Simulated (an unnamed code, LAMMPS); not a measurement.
**Relaxing glassy 40SiO2-28Al2O3-16Li2O-16SrO (mol %) (85 atoms)**

Aim: bring glassy 40SiO2-28Al2O3-16Li2O-16SrO (mol %) (85 atoms) to a nearby minimum of the energy and see what moves.

Method: Kohn-Sham DFT, revPBE, PAW (set soft_2), plane waves, in the unnamed code.

## Step 1: The structure

The cell holds 85 atoms: 10 Si, 14 Al, 8 Li, 4 Sr and 49 O. Its edges and angles: a = 10.327 Å, b = 10.327 Å, c = 10.327 Å, α = 90.0°, β = 90.0°, γ = 90.0°. 85 atoms (10 Si, 14 Al, 8 Li, 4 Sr, 49 O) placed at random at 2.79 g/cm³, melted at 4000 K for 10 ps at fixed volume with the Morse and Coulomb pair potential with partial charges (Pedone, Malavasi, Menziani, Cormack and Segre, J. Phys. Chem. B 110, 11780 (2006)). Quenched from 4000 K to 300 K at 6 K/ps and fixed volume, held 5 ps, then minimised at fixed cell.

Before any run, some limits are plain. The quench rate of 6 K/ps is many orders above laboratory rates, so the cell is likely richer in defects and strain than a real sample. The network of bonds at the start is that of the classical potential that made the cell. Sampling is at Γ alone, for a cell whose shortest periodic width is 10 Å.

## Step 2: Making the structure

A classical potential makes the cell, at a small fraction of what the same run would cost in DFT.

This step: classical MD, Morse and Coulomb pair potential with partial charges (Pedone, Malavasi, Menziani, Cormack and Segre, J. Phys. Chem. B 110, 11780 (2006)) (LAMMPS 22 Jul 2025 - Update 4).

The input, in.lmp:

```
# melt-quench of Si10Al14Li8Sr4O49
units metal
atom_style charge
boundary p p p
region box block 0 10.3272 0 10.3272 0 10.3272
create_box 5 box
mass 1 28.0850   # Si
mass 2 26.9815   # Al
mass 3 6.9400   # Li
mass 4 87.6200   # Sr
mass 5 15.9990   # O
create_atoms 1 random 10 433863 NULL overlap 1.5 maxtry 2000
create_atoms 2 random 14 433870 NULL overlap 1.5 maxtry 2000
create_atoms 3 random 8 433877 NULL overlap 1.5 maxtry 2000
create_atoms 4 random 4 433884 NULL overlap 1.5 maxtry 2000
create_atoms 5 random 49 433891 NULL overlap 1.5 maxtry 2000
pair_style hybrid/overlay pedone 5.5 coul/long 8.0
pair_coeff * * coul/long
pair_coeff 1 5 pedone 0.340554 2.006700 2.100000 1   # Si-O
pair_coeff 2 5 pedone 0.361581 1.900442 2.164818 0.9   # Al-O
pair_coeff 3 5 pedone 0.001114 3.429506 2.681360 1   # Li-O
pair_coeff 4 5 pedone 0.019623 1.886000 3.328330 3   # Sr-O
pair_coeff 5 5 pedone 0.042395 1.379316 3.618701 22   # O-O
set type 1 charge 2.4
set type 2 charge 1.8
set type 3 charge 0.6
set type 4 charge 1.2
set type 5 charge -1.2
kspace_style pppm 1.0e-4
neigh_modify delay 0 every 1 check yes
thermo_style custom step time temp pe press density
thermo_modify norm yes
timestep 0.002
thermo 100
# [... 18 lines left out ...]
thermo 1250
fix md all nvt temp 300 300 0.2
run 2500 post no
unfix md
thermo 100
min_style cg
minimize 0 1e-3 2000 20000
write_dump all custom glass.dump id type xs ys zs modify sort id
```

The run is started by

```console
> lmp -in in.lmp -log none -nocite
```

Numbers of over 12 decimals in the logs are rounded to 6 here.

The program printed:

```text
LAMMPS (22 Jul 2025 - Update 4)
Created orthogonal box = (0 0 0) to (10.3272 10.3272 10.3272)
Created 10 atoms
Created 14 atoms
Created 8 atoms
Created 4 atoms
Created 49 atoms
PPPM initialization ...
  G vector (1/distance) = 0.38732042
  grid = 12 12 12
  estimated relative force accuracy = 4.0234882e-05
   Step          Time           Temp          PotEng         Press         Density
         0   0              0             -3.7640816      589653.11      2.7869592
        70   0.14           0             -12.859161     -27648.74       2.7869592
Minimization stats:
  Stopping criterion = energy tolerance
  Energy initial, next-to-last, final =
     -3.76408158574034  -12.8580105369914  -12.8591608569946
  Force two-norm initial, final = 251.01535 2.5797546
  Iterations, force evaluations = 70 83
   Step          Time           Temp          PotEng         Press         Density
         0   0              4000          -12.859161      14469.989      2.7869592
       500   1              1680.6659     -12.732781     -9815.404       2.7869592
      1000   2              1720.0385     -12.739112     -15279.469      2.7869592
[... 3 lines left out ...]
      2499   4.998          3701.1279     -12.406171      55416.042      2.7869592
      3332   6.664          4384.3398     -12.477869      32046.335      2.7869592
      4165   8.33           4033.8931     -12.389442      30994.635      2.7869592
      4998   9.996          3944.3153     -12.454413      51.007217      2.7869592
      5831   11.662         4046.9012     -12.408058      41599.752      2.7869592
[... 1 line left out ...]
   Step          Time           Temp          PotEng         Press         Density
[... 12 lines left out ...]
   Step          Time           Temp          PotEng         Press         Density
[... 2 lines left out ...]
    316250   632.5          318.56628     -13.052743     -35303.038      2.7869592
    316833   633.666        289.13227     -13.04614      -33977.763      2.7869592
   Step          Time           Temp          PotEng         Press         Density
    316833   633.666        289.13227     -13.04614      -33977.763      2.7869592
    316858   633.716        289.13227     -13.091866     -40493.304      2.7869592
Minimization stats:
  Stopping criterion = linesearch alpha is zero
  Energy initial, next-to-last, final =
     -13.0461400555644  -13.0918659400091  -13.0918659400091
  Force two-norm initial, final = 12.069315 0.32537144
  Iterations, force evaluations = 25 81
```

## Step 3: Single point at the start

A single point comes first, to see the forces before anything moves.

The input, input.yaml:

```yaml
crystal:
  lattice:
    - [10.3272, 0.0, 0.0]
    - [0.0, 10.3272, 0.0]
    - [0.0, 0.0, 10.3272]
  atoms:
    - { symbol: Si, position: [0.805, 0.4368, 0.477] }
    - { symbol: Si, position: [0.54082, 0.74044, 0.16681] }
    - { symbol: Si, position: [0.96156, 0.77857, 0.11463] }
    - { symbol: Si, position: [0.45787, 0.27607, 0.7234] }
    - { symbol: Si, position: [0.57525, 0.79279, 0.45702] }
    - { symbol: Si, position: [0.06411, 0.97462, 0.64485] }
    - { symbol: Si, position: [0.59178, 0.16418, 0.20157] }
    - { symbol: Si, position: [0.07155, 0.24877, 0.08645] }
    - { symbol: Si, position: [0.73442, 0.15294, 0.7578] }
    - { symbol: Si, position: [0.36277, 0.51343, 0.89304] }
    - { symbol: Al, position: [0.32431, 0.00452, 0.81929] }
    - { symbol: Al, position: [0.46612, 0.45004, 0.17275] }
    - { symbol: Al, position: [0.04258, 0.27406, 0.54588] }
    - { symbol: Al, position: [0.50958, 0.46945, 0.46638] }
    - { symbol: Al, position: [0.05724, 0.97588, 0.33777] }
    - { symbol: Al, position: [0.1488, 0.53997, 0.67178] }
    - { symbol: Al, position: [0.99392, 0.50531, 0.2377] }
    - { symbol: Al, position: [0.7568, 0.89637, 0.69309] }
    - { symbol: Al, position: [0.97993, 0.34809, 0.81675] }
    - { symbol: Al, position: [0.23712, 0.447, 0.3862] }
    - { symbol: Al, position: [0.79164, 0.13723, 0.45222] }
    - { symbol: Al, position: [0.71077, 0.94598, 0.00064] }
    - { symbol: Al, position: [0.29365, 0.08779, 0.15222] }
    - { symbol: Al, position: [0.54138, 0.77127, 0.86689] }
    - { symbol: Li, position: [0.85716, 0.04821, 0.18283] }
    - { symbol: Li, position: [0.6453, 0.62428, 0.66732] }
    - { symbol: Li, position: [0.2777, 0.25068, 0.94503] }
    - { symbol: Li, position: [0.06309, 0.59902, 0.92791] }
    - { symbol: Li, position: [0.12346, 0.77186, 0.82012] }
    - { symbol: Li, position: [0.10968, 0.97008, 0.98438] }
    - { symbol: Li, position: [0.87537, 0.61336, 0.74743] }
    - { symbol: Li, position: [0.24643, 0.63923, 0.13094] }
    - { symbol: Sr, position: [0.92071, 0.73417, 0.47988] }
    - { symbol: Sr, position: [0.75643, 0.45765, 0.04754] }
    - { symbol: Sr, position: [0.26434, 0.75836, 0.39747] }
    - { symbol: Sr, position: [0.35329, 0.10756, 0.46143] }
    - { symbol: O, position: [0.22972, 0.55527, 0.82577] }
    - { symbol: O, position: [0.15226, 0.54374, 0.27529] }
    - { symbol: O, position: [0.21887, 0.24422, 0.13895] }
    - { symbol: O, position: [0.04728, 0.66769, 0.67569] }
    - { symbol: O, position: [0.39849, 0.37216, 0.8312] }
    - { symbol: O, position: [0.98437, 0.35737, 0.1577] }
    - { symbol: O, position: [0.57329, 0.58665, 0.15422] }
    - { symbol: O, position: [0.00807, 0.83288, 0.25588] }
    - { symbol: O, position: [0.10174, 0.91404, 0.50182] }
    - { symbol: O, position: [0.06314, 0.38918, 0.67107] }
    - { symbol: O, position: [0.56792, 0.31312, 0.14827] }
    - { symbol: O, position: [0.69041, 0.76939, 0.7871] }
    - { symbol: O, position: [0.67574, 0.07929, 0.09933] }
    - { symbol: O, position: [0.15867, 0.30756, 0.43172] }
    - { symbol: O, position: [0.2056, 0.01477, 0.27637] }
    - { symbol: O, position: [0.01459, 0.10703, 0.09638] }
    - { symbol: O, position: [0.23943, 0.54084, 0.52986] }
    - { symbol: O, position: [0.66419, 0.42452, 0.4186] }
    - { symbol: O, position: [0.58793, 0.81727, 0.03426] }
    - { symbol: O, position: [0.0766, 0.7753, 0.01084] }
    - { symbol: O, position: [0.79007, 0.52042, 0.60305] }
    - { symbol: O, position: [0.44237, 0.89005, 0.81679] }
    - { symbol: O, position: [0.47443, 0.61714, 0.86342] }
    - { symbol: O, position: [0.29214, 0.05248, 0.9826] }
    - { symbol: O, position: [0.08643, 0.288, 0.93418] }
    - { symbol: O, position: [0.9238, 0.6288, 0.14324] }
    - { symbol: O, position: [0.70145, 0.83061, 0.53943] }
    - { symbol: O, position: [0.9159, 0.05671, 0.374] }
    - { symbol: O, position: [0.72261, 0.01638, 0.84032] }
    - { symbol: O, position: [0.73875, 0.0935, 0.61028] }
    - { symbol: O, position: [0.06065, 0.12629, 0.61492] }
    - { symbol: O, position: [0.35602, 0.49067, 0.04683] }
    - { symbol: O, position: [0.66905, 0.15449, 0.33723] }
    - { symbol: O, position: [0.53213, 0.64083, 0.49512] }
    - { symbol: O, position: [0.90552, 0.50728, 0.38094] }
    - { symbol: O, position: [0.37171, 0.14589, 0.7237] }
    - { symbol: O, position: [0.60267, 0.23518, 0.76563] }
    - { symbol: O, position: [0.45834, 0.88528, 0.48045] }
    - { symbol: O, position: [0.85383, 0.2375, 0.79561] }
    - { symbol: O, position: [0.46306, 0.35135, 0.58635] }
    - { symbol: O, position: [0.40192, 0.44615, 0.33214] }
    - { symbol: O, position: [0.17227, 0.94905, 0.7547] }
    - { symbol: O, position: [0.92113, 0.48884, 0.87947] }
    - { symbol: O, position: [0.92332, 0.9202, 0.68254] }
    - { symbol: O, position: [0.87188, 0.29309, 0.49682] }
    - { symbol: O, position: [0.44881, 0.10725, 0.21484] }
    - { symbol: O, position: [0.39031, 0.74897, 0.18646] }
    - { symbol: O, position: [0.84503, 0.86741, 0.06377] }
    - { symbol: O, position: [0.60902, 0.78935, 0.30062] }
kpoints:
  mp_grid: { grid: [1, 1, 1] }
hamiltonian:
  xc: revpbe
scf:
  occupations: { method: fixed }
output:
  forces: true
```

The run is started by

```console
> dft run input.yaml --threads 4 --pin off --max-ram 8192MiB --backend cpu --events-out ev --progress --plain --runs-dir out
```

The program printed:

```text
Engine: dft, x86_64-unknown-linux-gnu
Pseudopotentials: kind: paw
Pseudopotential: Si, paw, valence charge 4, recommended cutoff 420 eV (normal), Si.paw
Pseudopotential: Al, paw, valence charge 3, recommended cutoff 420 eV (normal), Al.paw
Pseudopotential: Li, paw, valence charge 3, recommended cutoff 420 eV (normal), Li.paw
Pseudopotential: Sr, paw, valence charge 10, recommended cutoff 420 eV (normal), Sr.paw
Pseudopotential: O, paw, valence charge 6, recommended cutoff 420 eV (normal), O.paw
[... 5 lines on functional and potentials left out ...]
Crystal: 85 atoms, lattice volume = 1101.407 Å³
Basis set: ecut = 420 eV, 21559 PW (Γ), exchange–correlation on 144×144×144 points (8 copies of the dense FFT grid, shifted against one another)
Bands: 305, of which v1, the nominal top of the filled ones, is band 220 counted from 1 (219 counted from 0)
Symmetry: 1 space group operations
Space group: P1 (ITA 1), of the structure as read, at distance tolerance 1.0e-4 Å
k-points: 1
[... 15 lines on functional and potentials left out ...]
Initial density: superposition of atomic densities (neutral atoms: chi_scale 0, normalization atom), corrected by the library's trained network
Initial wavefunctions: pseudopotential atomic-orbital guess
Functional: x = revpbe(κ = 1.245, μ = 0.219515), c = pbe(β = 0.066725)
SCF iter   1: F=—  HF=-57749.727126 eV  |F-HF|=—  |Δ(HF+E_count)|=         —  Δρ=3.71e-3  dr2=1.78e-1  ethr=1.77e-3  ⟨swp⟩=6.0  Hψ=1073  notcnv=0  defer=83
preconditioner: auto → Resta (q_TF=auto, 2.341 Å⁻¹)  ε∞=3.1  [insulator: Δε(μ)=3.803 eV  Ē_g=15.856 eV  n_scr=250 (ndim 8)  ℏωp=22.8 eV  f_vac=0.098  ε∞_Penn≈3.1]
SCF iter   2: F=—  HF=-57749.717826 eV  |F-HF|=—  |Δ(HF+E_count)|=   9.30e-3  Δρ=1.87e-3  dr2=2.54e-2  ethr=4.04e-5  ⟨swp⟩=4.0  Hψ=460  notcnv=0  defer=83
SCF iter   3: F=—  HF=-57749.722293 eV  |F-HF|=—  |Δ(HF+E_count)|=   4.47e-3  Δρ=7.96e-4  dr2=8.51e-3  ethr=5.77e-6  ⟨swp⟩=3.0  Hψ=375  notcnv=0  defer=64
automatic band count: iteration 3 solves 286 bands in place of 305: the levels show a gap, and the empty bands left out lie too high to hold charge; the band table lists the bands solved (type scf.n_extra_bands for more)
SCF iter   4: F=—  HF=-57749.725079 eV  |F-HF|=—  |Δ(HF+E_count)|=   2.79e-3  Δρ=2.42e-4  dr2=6.37e-4  ethr=1.94e-6  ⟨swp⟩=3.0  Hψ=393  notcnv=0  defer=64
SCF iter   5: F=—  HF=-57749.725413 eV  |F-HF|=—  |Δ(HF+E_count)|=   3.35e-4  Δρ=1.22e-4  dr2=1.60e-4  ethr=1.45e-7  ⟨swp⟩=2.0  Hψ=405  notcnv=0  defer=64
SCF iter   6: F=—  HF=-57749.725571 eV  |F-HF|=—  |Δ(HF+E_count)|=   1.58e-4  Δρ=3.48e-5  dr2=1.57e-5  ethr=3.63e-8  ⟨swp⟩=2.0  Hψ=392  notcnv=0  defer=64
SCF iter   7: F=—  HF=-57749.727087 eV  |F-HF|=—  |Δ(HF+E_count)|=   1.52e-3  Δρ=1.96e-5  dr2=3.76e-6  ethr=3.57e-9  ⟨swp⟩=2.0  Hψ=506  notcnv=0  defer=64
SCF iter   8: F=—  HF=-57749.727090 eV  |F-HF|=—  |Δ(HF+E_count)|=   3.39e-6  Δρ=7.52e-6  dr2=5.74e-7  ethr=8.55e-10  ⟨swp⟩=2.0  Hψ=436  notcnv=0  defer=64
SCF iter   9: F=-57749.727092 eV  HF=-57749.727091 eV  |F-HF|=8.92e-8  |Δ(HF+E_count)|=   1.02e-6  Δρ=2.81e-6  dr2=8.21e-8  ethr=2.27e-11  ⟨swp⟩=5.0  Hψ=955  notcnv=0
SCF 1 converged in 9 iterations: F = -57749.727092 eV  dr2 = 8.21e-8
  greatest PAW one-centre occupation: 1.000 electrons in one spin orbital (limit 2), on the Li atom at site 30 (counted from 0), in its partial waves of l = 0
SCF converged after 9 iterations
Free energy (F): -57749.727092 eV
Harris-Foulkes:  -57749.727091 eV  (|F-HF|=8.92e-8)
Internal energy: -57749.727092 eV  (E = F + TS)
E sigma→0 (E₀):  -57749.727092 eV
Fermi energy:    4.271106 eV
--- Per-component energies (eV) ---
  E_band       = -2227.756354
  E_kinetic    = 10724.345225
  E_local      = -26982.350034  (includes V_loc(G=0)·N_el)
  E_nonlocal   = 3236.652173
  E_hartree    = 9616.110125
  E_xc         = -5582.799019
  E_vxc        = -6329.527970  (∫ρ·V_xc dr)
  E_paw        = -30522.056563  (= ΣΔE_a)
  E_vpaw       = -2109.219654  (= ΣTr[D̂ρ^β])
  E_aug_tail   = 0.123680  (compensation charges beyond the density's cutoff)
  E_ewald      = -18238.411820
  E_core_change = -1.340857  (= ΣΔE_core)
  E_smearing   = -0.000000  (= −TS)
  E_closure    = 0.000000  (closes the sum)
  Σ components = -57749.727092   (vs F -57749.727092, Δ=0.00e0)
--- Forces (eV/Å), atoms counted from 1 ---
  atom   1  Si    -0.47125867     0.28288026     0.20189589
  atom   2  Si    -0.60478833    -0.54721946     1.29750739
  atom   3  Si     0.10635045    -0.13363097     0.29424136
  atom   4  Si     0.51808984     0.13051683    -0.61383577
  atom   5  Si    -0.66018464    -1.63610557    -0.98172539
  atom   6  Si    -0.45447789     0.92490832    -0.78747415
  atom   7  Si     0.27776514     0.12160738    -0.01478277
  atom   8  Si    -0.07490167    -0.33254394    -0.35785137
  atom   9  Si    -0.27752025     0.34126615    -0.71010439
  atom  10  Si     0.97244777     0.21735562    -0.36786221
  atom  11  Al     0.63286268     0.47256339     0.57957847
  atom  12  Al     0.43178579     0.36911865    -0.39852586
  atom  13  Al     0.00282694     0.67899509    -0.43037740
  atom  14  Al     0.79001335     0.53971581     0.71048848
[...]
atom  84  O     -0.61023712     0.74625744    -0.23050487
  atom  85  O      1.64145912     0.59010999    -0.21985951
  max |Σ_I F_I| component: 8.09e-5 eV/Å
```

It took 7.3 s on 4 threads of Intel Xeon Platinum 8375C at 2.90GHz (Ice Lake), shared host; peak memory 1.4 GiB.

In the SCF lines HF is the Harris–Foulkes energy and dr2 the Hartree energy of the density residual, in eV; the loop may stop once dr2 is under the threshold and the program's other checks hold. Hψ counts applications of the Hamiltonian.

Numbers from this run:

| Item | Value |
| --- | --- |
| free energy | -57749.7271 eV |
| free energy per atom | -679.4086 eV/atom |
| SCF cycles | 9 |
| r.m.s. force component | 0.7509 eV/Å |
| longest force | 2.989 eV/Å |
| Fermi energy | 4.271 eV |

The r.m.s. force component of 0.75 eV/Å sets the starting point.

Neighbours are counted within 2.19 Å (O-Al), 2.08 Å (O-Si), 2.33 Å (O-Li), 3.27 Å (O-Sr).

Length of the force by element and coordination:

| element | coordination | atoms | mean length of the force (eV/Å) | spread | least | most |
| --- | --- | --- | --- | --- | --- | --- |
| Al | all | 14 | 0.952 | 0.312 | 0.515 | 1.58 |
| Li | all | 8 | 0.596 | 0.186 | 0.369 | 0.933 |
| Li | 3 | 6 | 0.654 | 0.178 | 0.398 | 0.933 |
| Li | 4 | 2 | 0.424 | 0.0552 | 0.369 | 0.479 |
| O | all | 49 | 1.39 | 0.606 | 0.313 | 2.99 |
| O | 2 | 9 | 1.09 | 0.492 | 0.515 | 2.00 |
| O | 3 | 30 | 1.40 | 0.588 | 0.313 | 2.99 |
| O | 4 | 10 | 1.64 | 0.637 | 0.564 | 2.94 |
| Si | all | 10 | 0.928 | 0.526 | 0.304 | 2.02 |
| Sr | all | 4 | 0.668 | 0.295 | 0.274 | 1.10 |
| Sr | 5 | 1 | 0.681 | 0 | 0.681 | 0.681 |
| Sr | 6 | 1 | 0.274 | 0 | 0.274 | 0.274 |
| Sr | 7 | 1 | 0.616 | 0 | 0.616 | 0.616 |
| Sr | 8 | 1 | 1.10 | 0 | 1.10 | 1.10 |

[end of part 1 of 3]

[Logs are printed without paths, hosts, clocks, repeated set-up lines and the standing remarks that a program may print on its own settings, such as how far it seeks lower states.]

[Hosts, paths, dates, database ids (printed as entryN), source tags and the programs' standing remarks are cut or masked in the printed files.]
